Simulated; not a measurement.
# Magnetic state of K2NiO2 from several starts, part 2 of 2

Does K2NiO2 prefer parallel or opposed moments?

Plane-wave spin-polarised DFT; first run at PBEsol with U = 6 eV on Ni d; each input names its own settings.

So far. Step 2 (Run 1 (ferro +)): The run ends ferromagnetic, with moments up to 1.33 μB. Step 3 (Run 2 (antiferro q=(0,0,1/2) +−)): The run ends antiferromagnetic, with moments up to 1.33 μB, 0.824 meV an atom below the first run in free energy.

## Step 4: Run 3 (antiferro q=(0,1/2,0) +−)

Level of this step: PBEsol with U = 6 eV on Ni d; plane-wave spin-polarised DFT, collinear, PAW, self-consistent single point; PAW set soft_1.

A self-consistent run from these starting moments shows which magnetic state they lead to.

To compare like with like, the orbital state of the lowest run so far is carried over.

The cell is doubled to 10 atoms to hold this order.

This run holds the same structure in another cell (b 7.001 → 14.003 Å, c 14.003 → 7.001 Å).

Contents of input.yaml:

```yaml
crystal:
  lattice:
    - [-1.9764, 1.9764, 6.4192]
    - [3.9528, -3.9528, 12.8384]
    - [1.9764, 1.9764, -6.4192]
  atoms:
    - { symbol: K, position: [0.6574, 0.3287, 0.0] }
    - { symbol: K, position: [0.6574, 0.8287, 0.0] }
    - { symbol: K, position: [0.3426, 0.1713, 0.0] }
    - { symbol: K, position: [0.3426, 0.6713, 0.0] }
    - { symbol: Ni, position: [0.0, 0.0, 0.0], spin: 2.0 }
    - { symbol: Ni, position: [0.0, 0.5, 0.0], spin: -2.0 }
    - { symbol: O, position: [0.8686, 0.4343, 0.0] }
    - { symbol: O, position: [0.8686, 0.9343, 0.0] }
    - { symbol: O, position: [0.1314, 0.0657, 0.0] }
    - { symbol: O, position: [0.1314, 0.5657, 0.0] }
magnetization:
  spin_polarized: true
kpoints:
  mp_grid: { grid: [10, 5, 10] }
hamiltonian:
  xc: pbesol
  hubbard:
    occupation_matrices:
      a2_more:
        matrix:
          - [0.9123, 0.0, 0.0, 0.0, 0.0]
          - [0.0, 0.9978, 0.0, 0.0, 0.0]
          - [0.0, 0.0, 0.9978, 0.0, 0.0]
          - [0.0, 0.0, 0.0, 0.9977, 0.0]
          - [0.0, 0.0, 0.0, 0.0, 0.9973]
      a2_less:
        matrix:
          - [0.8798, 0.0, 0.0, 0.0, 0.0]
          - [0.0, 0.3387, 0.0, 0.0, 0.0]
          - [0.0, 0.0, 0.3387, 0.0, 0.0]
          - [0.0, 0.0, 0.0, 0.9947, 0.0]
          - [0.0, 0.0, 0.0, 0.0, 0.9941]
    sites:
      - { site: 4, l: d, u_eff: 6.0, starting_ns: [{ spin: up, occupation_matrix: a2_more }, { spin: down, occupation_matrix: a2_less }] }
      - { site: 5, l: d, u_eff: 6.0, starting_ns: [{ spin: up, occupation_matrix: a2_less }, { spin: down, occupation_matrix: a2_more }] }
    projectors: ortho-atomic
  pseudopotentials: { kind: paw, paw: { folder: soft_1 }, xc_functional: pbe }
scf:
  occupations: { method: fermi_dirac, width: 0.05 }
  lower_state_search: "off"
checkpoint:
  write: ground.run
  compress: false
  write_wavefunctions: false
  write_every: 100000
```

Launch:

```
dft run input.yaml --threads 4 --pin off --max-ram 8192MiB --backend cpu --events-out ev --progress --plain --runs-dir out
```

Numbers of over 12 decimals in the logs are rounded to 6 here.

Output:

```text
[...]
Crystal: 10 atoms, lattice volume = 200.595 Å³
Basis set: ecut = 420 eV, 3933 PW (Γ), FFT grids on a1+a3, a2+2a3, a3
Bands: 60, of which v1, the nominal top of the filled ones, is band 48 counted from 1 (47 counted from 0)
Symmetry: 4 space group operations
[...]
k-points: 141 of 500
[...]
Starting moments: Σ|m| = 4 μB on 2 of 10 sites
[...]
Free energy (F): -19914.262011 eV
[...]
Internal energy: -19914.262011 eV  (E = F + TS)
E sigma→0 (E₀):  -19914.262011 eV
Fermi energy:    5.048569 eV
[...]
--- Specified on-site occupations, and those of the state reported ---
  electrons in the specified blocks: 16.8978 specified, 16.8988 found
[...]
Occupation matrices written to <dir>
[key lines of the parts left out:]
SCF converged after 25 iterations
Magnetization: 0.0000 μB (48.0000 up, 48.0000 down)
```

It took 66 s on 4 threads of Arm Neoverse V2, shared host; peak memory 2.4 GiB; 4.4 min of CPU time.

Site moment by atom:

```csv
atom,site moment (μB)
K1,0.00
K2,0.00
K3,0.00
K4,0.00
Ni5,1.33
Ni6,-1.33
O7,-0.23
O8,0.23
O9,0.23
O10,-0.23
```

The run ends antiferromagnetic, with moments up to 1.33 μB, 0.744 meV an atom below the first run in free energy.

## Step 5: Run 4 (ferro +)

A self-consistent run from these starting moments shows which magnetic state they lead to.

The same order again, its shells started from the orbital state of the lowest run.

Contents of input.yaml:

```yaml
crystal:
  lattice:
    - [-1.9764, 1.9764, 6.4192]
    - [1.9764, -1.9764, 6.4192]
    - [1.9764, 1.9764, -6.4192]
  atoms:
    - { symbol: K, position: [0.6574, 0.6574, 0.0] }
    - { symbol: K, position: [0.3426, 0.3426, 0.0] }
    - { symbol: Ni, position: [0.0, 0.0, 0.0], spin: 2.0 }
    - { symbol: O, position: [0.8686, 0.8686, 0.0] }
    - { symbol: O, position: [0.1314, 0.1314, 0.0] }
magnetization:
  spin_polarized: true
kpoints:
  mp_grid: { grid: [10, 10, 10] }
hamiltonian:
  xc: pbesol
  hubbard:
    occupation_matrices:
      a2_more:
        matrix:
          - [0.9123, 0.0, 0.0, 0.0, 0.0]
          - [0.0, 0.9978, 0.0, 0.0, 0.0]
          - [0.0, 0.0, 0.9978, 0.0, 0.0]
          - [0.0, 0.0, 0.0, 0.9977, 0.0]
          - [0.0, 0.0, 0.0, 0.0, 0.9973]
      a2_less:
        matrix:
          - [0.8798, 0.0, 0.0, 0.0, 0.0]
          - [0.0, 0.3387, 0.0, 0.0, 0.0]
          - [0.0, 0.0, 0.3387, 0.0, 0.0]
          - [0.0, 0.0, 0.0, 0.9947, 0.0]
          - [0.0, 0.0, 0.0, 0.0, 0.9941]
    sites:
      - { site: 2, l: d, u_eff: 6.0, starting_ns: [{ spin: up, occupation_matrix: a2_more }, { spin: down, occupation_matrix: a2_less }] }
    projectors: ortho-atomic
  pseudopotentials: { kind: paw, paw: { folder: soft_1 }, xc_functional: pbe }
scf:
  occupations: { method: fermi_dirac, width: 0.05 }
  lower_state_search: "off"
checkpoint:
  write: ground.run
  compress: false
  write_wavefunctions: false
  write_every: 100000
```

Output:

```text
[...]
Crystal: 5 atoms, lattice volume = 100.298 Å³
Basis set: ecut = 420 eV, 1977 PW (Γ), FFT grids on a1+a3, a2+a3, a3
Bands: 30, of which v1, the nominal top of the filled ones, is band 24 counted from 1 (23 counted from 0)
Symmetry: 16 space group operations
[...]
k-points: 102 of 1000
[...]
Starting moments: Σ|m| = 2 μB on 1 of 5 sites
[...]
Free energy (F): -9957.127284 eV
[...]
Internal energy: -9957.127284 eV  (E = F + TS)
E sigma→0 (E₀):  -9957.127284 eV
Fermi energy:    5.068098 eV
[...]
--- Specified on-site occupations, and those of the state reported ---
  electrons in the specified blocks: 8.4489 specified, 8.4484 found
[...]
Occupation matrices written to <dir>
[key lines of the parts left out:]
SCF converged after 16 iterations
Magnetization: 2.0000 μB (25.0000 up, 23.0000 down)
```

Wall time 16 s (4 threads); peak memory 0.75 GiB; 63 s of CPU time.

The run ends ferromagnetic, with moments up to 1.33 μB.

It ends on the same state as the earlier run of this order.

## Step 6: Ranking

Lowest of the starts tried; no proof of the ground state. Ranking, by row:

```csv
typed order,final state,order kept,energy over the lowest (meV an atom),energy (meV a magnetic atom),largest moment (μB),net moment (μB a cell),atoms
"antiferro q=(0,0,1/2) +-",antiferromagnetic,yes,0,0,1.332,0,10
"antiferro q=(0,1/2,0) +-",antiferromagnetic,yes,0.079,0.397,1.329,0,10
ferro +,ferromagnetic,yes,0.824,4.118,1.328,2,5
```

## Step 7: Check by the couplings

Couplings from a run on the lowest state (constrained moments), the nearest shells, then any above a tenth of the largest J:

```csv
pair,distance (Å),mean J (meV),range within the shell (meV)
Ni–Ni,3.95,-0.471,0
Ni–Ni,5.59,-0.199,0
Ni–Ni,7.00,-0.00395,0.0056
Ni–Ni,7.91,-7.2e-4,0
Ni–Ni,8.84,-7.6e-4,0
Ni–Ni,8.96,2.8e-4,0
Ni–Ni,10.56,-1.5e-5,0
Ni–Ni,11.18,-1.1e-4,0
```

With E = −Σ J e·e over ordered pairs, summed pair by pair out to 11.86 Å, the orders cost (meV a magnetic atom):

```csv
typed order,self-consistent,from the couplings
"antiferro q=(0,0,1/2) +-",0.0,0.0
"antiferro q=(0,1/2,0) +-",0.4,0.3
ferro +,4.1,3.8
```

## Step 8: Outcome

```json
{
 "lowest state found": "antiferromagnetic (typed antiferro q=(0,0,1/2) +−)",
 "largest site moment in that state": "1.33 μB",
 "net moment a cell in that state": "0 μB",
 "next state": "antiferromagnetic, 0.397 meV a magnetic atom higher"
}
```

**Reading.** Of the runs that finished, the antiferromagnetic state from the start «antiferro q=(0,0,1/2) +−» lies lowest, with moments up to 1.33 μB, 0.40 meV a magnetic atom below the next, another antiferromagnetic state. The two lowest states lie so close that the mesh, the functional or spin–orbit coupling could swap them. The moments on Ni change by no more than 1 % between the orders, so they keep their size. The couplings rank the orders as the self-consistent runs do; the largest miss is 0.287 meV, on an order at 4.12 meV.

Caveats: Only 3 distinct end states were reached, which is no proof of the ground state: further patterns and wavevectors are not in the ranking. The cell is a database entry; whether it is the phase that this substance takes at low temperature was not checked, so the results belong to this structure alone. The program's own search for lower states was off in the run that this rests on.

[Logs and program files are shortened in this print: banners, set-up blocks, solver, clock and traceback lines can be left out without a mark of their own.]

[Logs are printed without paths, hosts, clocks, repeated set-up lines and the standing remarks that a program may print on its own settings, such as how far it seeks lower states.]

[Hosts, paths, dates, database ids (printed as entryN), source tags and the programs' standing remarks are cut or masked in the printed files.]

[Where a cell is said to come from a database of computed structures, the database is the Materials Project.]
